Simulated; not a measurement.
# HfS2 (model structure): what the settings do to the optical spectrum

How far do the settings move the optical read-outs of HfS2 (model structure)? The cell was made here by substitution or stacking, whether or not such a phase is known.

Main program and level: unnamed code; DFT, PBE, plane-wave PAW, default files, scalar-relativistic, independent-particle optical response without local fields.

This is a report of a sequence of runs, with most program output left out.

## Step 1: The structure

The cell holds 3 atoms: 1 Hf and 2 S. Its edges and angles: a = 3.549 Å, b = 3.549 Å, c = 29.615 Å, α = 90.0°, β = 90.0°, γ = 60.0°. All Ti replaced by Hf in a single layer of TiS2. Vacuum lies along c. The height across the vacuum is the one that the program set for its solve, not the one typed.

## Step 2: Relaxation

Spectra hang on bond lengths, so the cell is first brought to its minimum.

This step: DFT, PBE, plane-wave PAW, default files, scalar-relativistic, relaxation.

File input.yaml:

```yaml
crystal:
  lattice:
    - [3.54945476, 0.0, 0.0]
    - [1.77486281, 3.07383979, 0.0]
    - [0.0, 0.0, 18.80506101]
  atoms:
    - { symbol: Hf, position: [0.0, 0.0, 0.50008804] }
    - { symbol: S, position: [0.33278501, 0.33278501, 0.57730387] }
    - { symbol: S, position: [0.66604039, 0.66604039, 0.42269613] }
  periodic: [true, true, false]
kpoints:
  mp_grid: { grid: [7, 7, 1] }
scf:
  occupations: { method: fermi_dirac, width: 0.05 }
hamiltonian:
  xc: pbe
  pseudopotentials: { kind: paw }
output:
  forces: true
  stress: true
relax:
  f_tol: 0.02
  max_steps: 50
  cell: {}
```

Run with:

```bash
$ dft run input.yaml --threads 4 --pin off --max-ram 8192MiB --backend cpu --events-out ev --progress --plain --runs-dir out
```

It took 5.9 s on 4 threads of AMD EPYC 9R45, shared host; peak memory 0.67 GiB; 21 s of CPU time.

With the open boundary the program solves in a cell lengthened to 29.6 Å along the normal; volumes below are of that cell.

Relaxation path:

```tsv
step	energy less that of the first step (eV)	largest force component (eV/Å)	volume (Å³)
1	0.0000	0.5073	323.11
2	-0.0725	0.2185	341.36
3	-0.0741	0.1222	345.08
4	-0.0766	0.0079	342.40
5*	-0.0772	0.0075	342.40
```

Relaxation steps marked * repeat the geometry before them on a plane-wave basis chosen anew for their cell, so energy and pressure can jump there.

The run keeps the 2 symmetry operations that it works with, so distortions that break them were not tested.

```tsv
cell as run	before	after	change
a (Å)	3.549	3.654	+2.9 %
b (Å)	3.549	3.654	+2.9 %
```

The relaxed structure:

```cif
data_structure
_symmetry_space_group_name_H-M 'P 1'
_symmetry_Int_Tables_number 1
_cell_length_a 3.6538
_cell_length_b 3.6538
_cell_length_c 29.6148
_cell_angle_alpha 90.000
_cell_angle_beta 90.000
_cell_angle_gamma 60.000
_cell_volume 342.40
loop_
_atom_site_label
_atom_site_type_symbol
_atom_site_fract_x
_atom_site_fract_y
_atom_site_fract_z
_atom_site_occupancy
Hf1 Hf 0.99967 0.99967 0.31751 1
S2 S 0.33291 0.33291 0.36629 1
S3 S 0.66625 0.66625 0.26874 1
```

The relaxation ends with a largest force component of 0.0075 eV/Å.

## Step 3: Spectrum

The spectrum is a sum over vertical transitions between filled and empty bands at the fixed density, so many empty bands are needed.

This step: DFT, PBE, plane-wave PAW, default files, scalar-relativistic, independent-particle optical response without local fields.

File input.yaml:

```yaml
crystal:
  lattice:
    - [3.6538336442, -8.07359e-05, 0.0]
    - [1.8269863171, 3.1642726341, 0.0]
    - [0.0, 0.0, 17.89]
  atoms:
    - { symbol: Hf, position: [-0.000334013, -0.000334013, 0.500000718] }
    - { symbol: S, position: [0.332912296, 0.332912296, 0.5807413478] }
    - { symbol: S, position: [0.666247117, 0.666247117, 0.4192586522] }
kpoints:
  mp_grid: { grid: [7, 7, 1] }
scf:
  occupations: { method: fixed }
hamiltonian:
  xc: pbe
  pseudopotentials: { kind: paw }
output:
  optics:
    e_range: [0, 15]
    de: 0.05
    sigma: 0.1
    nscf_kmesh: { grid: [18, 18, 1] }
    bands: { spectra_wanted_up_to: 15 }
```

It took 25 s on 4 threads; peak memory 1.9 GiB; 94 s of CPU time.

This step gave:

- static polarisability along x: 4.484 Å
- onset (0.5 % absorbance, or the direct gap if higher): 2.071 eV
- strongest absorbance peak: 2.571 eV
- peak absorbance: 20.71 %
- least direct gap on the mesh: 2.071 eV
- bands summed: 60
- spectra valid up to: 20.51 eV
- program's estimate of the k-sum error in Im epsilon: 0.12 %
- electrons in the f-sum: 21.19

The absorbance of the free sheet, E ∥ x or y has structure finer than the step of the table below, so its rows give means over 0.25 eV, whole bins alone (the curve runs from 0 to 15 eV). Peaks (eV: height): 2.550: 20.6, 4.600: 7.08, 5.350: 18.2, 6.350: 18.4, 8.800: 12.0, 9.800: 11.6, 13.350: 9.44.

The absorbance of the free sheet, E ∥ x or y by photon energy; means over each step:

photon energy (eV), absorbance of the free sheet, E ∥ x or y (%) and a bar:
```
     1.75        0.0 
     2.00        1.0 ##
     2.25        6.7 ###########
     2.50       17.9 ##############################
     2.75       14.2 ########################
     3.00        8.3 ##############
     3.25        5.4 #########
     3.50        3.8 ######
     3.75        3.0 #####
     4.00        3.1 #####
     4.25        3.7 ######
     4.50        5.9 ##########
     4.75        4.6 ########
     5.00        5.8 ##########
     5.25       14.0 ########################
     5.50       15.8 ##########################
     5.75       13.5 #######################
     6.00       14.9 #########################
     6.25       16.8 ############################
     6.50       14.8 #########################
     6.75       13.4 ######################
     7.00       14.9 #########################
     7.25       12.9 ######################
     7.50       10.2 #################
     7.75        9.2 ###############
     8.00       10.4 #################
     8.25        8.9 ###############
     8.50        8.8 ###############
     8.75       11.2 ###################
     9.00       10.2 #################
     9.25        9.2 ###############
     9.50        9.2 ###############
     9.75       11.0 ##################
    10.00       10.6 ##################
    10.25        9.4 ################
    10.50        6.9 ############
    10.75        6.8 ###########
    11.00        6.5 ###########
    11.25        5.8 ##########
    11.50        5.8 ##########
    11.75        6.8 ###########
    12.00        7.1 ############
    12.25        7.9 #############
    12.50        6.8 ###########
    12.75        6.4 ###########
    13.00        7.2 ############
    13.25        8.6 ##############
    13.50        7.9 #############
    13.75        6.8 ###########
    14.00        7.4 ############
    14.25        6.1 ##########
    14.50        5.2 #########
    14.75        4.9 ########
```

## Step 4: Sum at the mesh points, 18×18×1

How good is the plain sum over mesh points?

Changes to input.yaml since step 3:

```diff
@@ -22,2 +22,3 @@
     nscf_kmesh: { grid: [18, 18, 1] }
+    kdotp_interpolation: "off"
     bands: { spectra_wanted_up_to: 15 }
```

The job ended after 15 s (4 threads; peak memory 1.5 GiB; 54 s of CPU time).

This step gave:

```
static polarisability along x : 4.485 Å
spectra valid up to           : 20.67 eV
```

The sum runs over mesh points 0.11 Å⁻¹ apart with no interpolation, so peaks are partly noise of the mesh and static values carry its error.

The absorbance of the free sheet has structure finer than the step of the table below, so its rows give means over 0.5 eV, whole bins alone (the curve runs from 0 to 15 eV). Peaks (eV: height): base run 2.55: 20.6, 4.60: 7.08, 5.35: 18.2, 6.35: 18.4, 8.80: 12.0, 9.80: 11.6, 13.35: 9.44; sum at the mesh points, 18×18×1 2.80: 19.2, 5.35: 18.1, 5.75: 16.0, 6.10: 19.0, 7.10: 15.3, 8.85: 11.9, 9.75: 13.1.

The runs together. Absorbance of the free sheet against photon energy; means over each step:

```tsv
photon energy (eV)	base run (%)	sum at the mesh points, 18×18×1 (%)
1.5	0	0
2.0	1.65	1.65
2.5	15.3	14.9
3.0	8.56	7.92
3.5	3.89	4.81
4.0	3.14	3.14
4.5	5.31	5.30
5.0	6.58	6.43
5.5	15.5	15.8
6.0	14.8	14.8
6.5	15.1	14.8
7.0	14.3	14.3
7.5	10.3	10.4
8.0	9.78	9.83
8.5	9.32	9.14
9.0	10.4	10.4
9.5	9.46	9.45
10.0	10.8	10.4
10.5	7.29	7.63
11.0	6.41	6.43
11.5	5.86	5.89
12.0	7.25	7.22
12.5	7.03	6.98
13.0	7.24	7.10
13.5	7.88	8.02
14.0	7.11	7.09
14.5	5.26	5.27
```

The static polarisability stays at 4.48 Å and the least direct gap stays at 2.07 eV, in 60 % of the base run's time.

## Step 5: Norm-conserving files

Norm-conserving potentials need a higher cutoff and treat the core region otherwise than PAW, so they check the potentials.

This step: DFT, PBE, plane waves, norm-conserving files, scalar-relativistic, independent-particle optical response without local fields.

Changes to input.yaml since step 4:

```diff
@@ -15,3 +15,3 @@
   xc: pbe
-  pseudopotentials: { kind: paw }
+  pseudopotentials: { kind: nc }
 output:
@@ -22,3 +22,2 @@
     nscf_kmesh: { grid: [18, 18, 1] }
-    kdotp_interpolation: "off"
     bands: { spectra_wanted_up_to: 15 }
```

It took 42 s on 4 threads; peak memory 2.8 GiB; 2.7 min of CPU time.

This step gave:

```
static polarisability along x                         : 4.397 Å
onset (0.5 % absorbance, or the direct gap if higher) : 2.100 eV
strongest absorbance peak                             : 2.589 eV
peak absorbance                                       : 20.72 %
least direct gap on the mesh                          : 2.100 eV
bands summed                                          : 53
spectra valid up to                                   : 20.54 eV
program's estimate of the k-sum error in Im epsilon   : 0.13 %
electrons in the f-sum                                : 20.77
```

The absorbance of the free sheet has structure finer than the step of the table below, so its rows give means over 0.25 eV, whole bins alone (the curve runs from 0 to 15 eV). Peaks (eV: height): base run 2.550: 20.6, 4.600: 7.08, 5.350: 18.2, 6.350: 18.4, 8.800: 12.0, 9.800: 11.6, 13.350: 9.44; norm-conserving files 2.600: 20.7, 5.350: 18.4, 6.350: 18.4, 8.800: 12.1, 9.800: 11.6, 12.300: 8.84, 13.350: 9.31.

The runs together. Table of absorbance of the free sheet by photon energy; means over each step:

```tsv
photon energy (eV)	base run (%)	norm-conserving files (%)
1.75	0.00183	5.0e-4
2.00	1.04	0.707
2.25	6.68	5.92
2.50	17.9	17.2
2.75	14.2	14.7
3.00	8.31	8.56
3.25	5.43	5.56
3.50	3.79	3.86
3.75	3.02	3.04
4.00	3.10	3.07
4.25	3.69	3.62
4.50	5.92	5.73
4.75	4.62	4.74
5.00	5.76	5.43
5.25	14.0	13.6
5.50	15.8	16.1
5.75	13.5	13.5
6.00	14.9	14.8
6.25	16.8	16.8
6.50	14.8	15.0
6.75	13.4	13.3
7.00	14.9	14.8
7.25	12.9	13.0
7.50	10.2	10.2
7.75	9.20	9.18
8.00	10.4	10.4
8.25	8.95	8.92
8.50	8.78	8.79
8.75	11.2	11.3
9.00	10.2	10.2
9.25	9.20	9.29
9.50	9.17	9.24
9.75	11.0	11.1
10.00	10.6	10.7
10.25	9.44	9.53
10.50	6.92	6.95
10.75	6.77	6.83
11.00	6.46	6.58
11.25	5.76	5.80
11.50	5.77	5.78
11.75	6.76	6.84
12.00	7.14	7.25
12.25	7.94	8.12
12.50	6.78	6.88
12.75	6.38	6.46
13.00	7.21	7.31
13.25	8.59	8.44
13.50	7.93	8.06
13.75	6.83	6.58
14.00	7.40	7.04
14.25	6.08	5.71
14.50	5.20	4.81
14.75	4.95	4.90
```

The static polarisability goes from 4.48 to 4.40 Å, the least direct gap goes from 2.07 to 2.10 eV, the onset goes from 2.07 to 2.10 eV and the strongest peak goes from 2.57 to 2.59 eV, at 1.7 times the base run's time.

## Step 6: Runs side by side

Times are for 4 threads of AMD EPYC 9R45, shared host. The runs compared:

```tsv
no.	run	static polarisability along x (Å)	least direct gap on the mesh (eV)	time	memory (GiB)
1	spectrum	4.484	2.071	25 s	1.9
2	sum at the mesh points, 18×18×1 (k not converged)	4.485	2.071	15 s	1.5
3	norm-conserving files	4.397	2.100	42 s	2.8
```

## Step 7: Summary of results

| Quantity | Value |
| --- | --- |
| static polarisability along x | 4.48 Å |
| onset (0.5 % absorbance, or the direct gap if higher) | 2.07 eV |
| strongest absorbance peak | 2.57 eV |
| peak absorbance | 20.7 % |

What this shows: The static polarisability moves most in “norm-conserving files” (-2 %). It changes by under 1 % in “sum at the mesh points, 18×18×1”. Lines 0.1 eV wide carry a tail of absorption under the direct gap, past the threshold already at 1.99 eV. Across the runs of step 6 the static polarisability along x runs from 4.397 Å (norm-conserving files) to 4.485 Å (sum at the mesh points, 18×18×1 (k not converged)), while the wall time spans a factor of 2.9. Excitons and phonon-assisted transitions are missing, and so are local fields; PBE gaps are as a rule too small, which pulls the onset down and the polarisability up. In the base run ε includes the program's bounded estimate of what the bands above those summed add. Spin-orbit coupling is left out although heavy atoms are present. In the base run the cell is 17.9 Å high, and the in-plane polarisability is (ε − 1) times that height over 4π; a run in another cell uses its own height.

[Logs are printed without paths, hosts, clocks, repeated set-up lines and the standing remarks that a program may print on its own settings, such as how far it seeks lower states.]

[Hosts, paths, dates, database ids (printed as entryN), source tags and the programs' standing remarks are cut or masked in the printed files.]
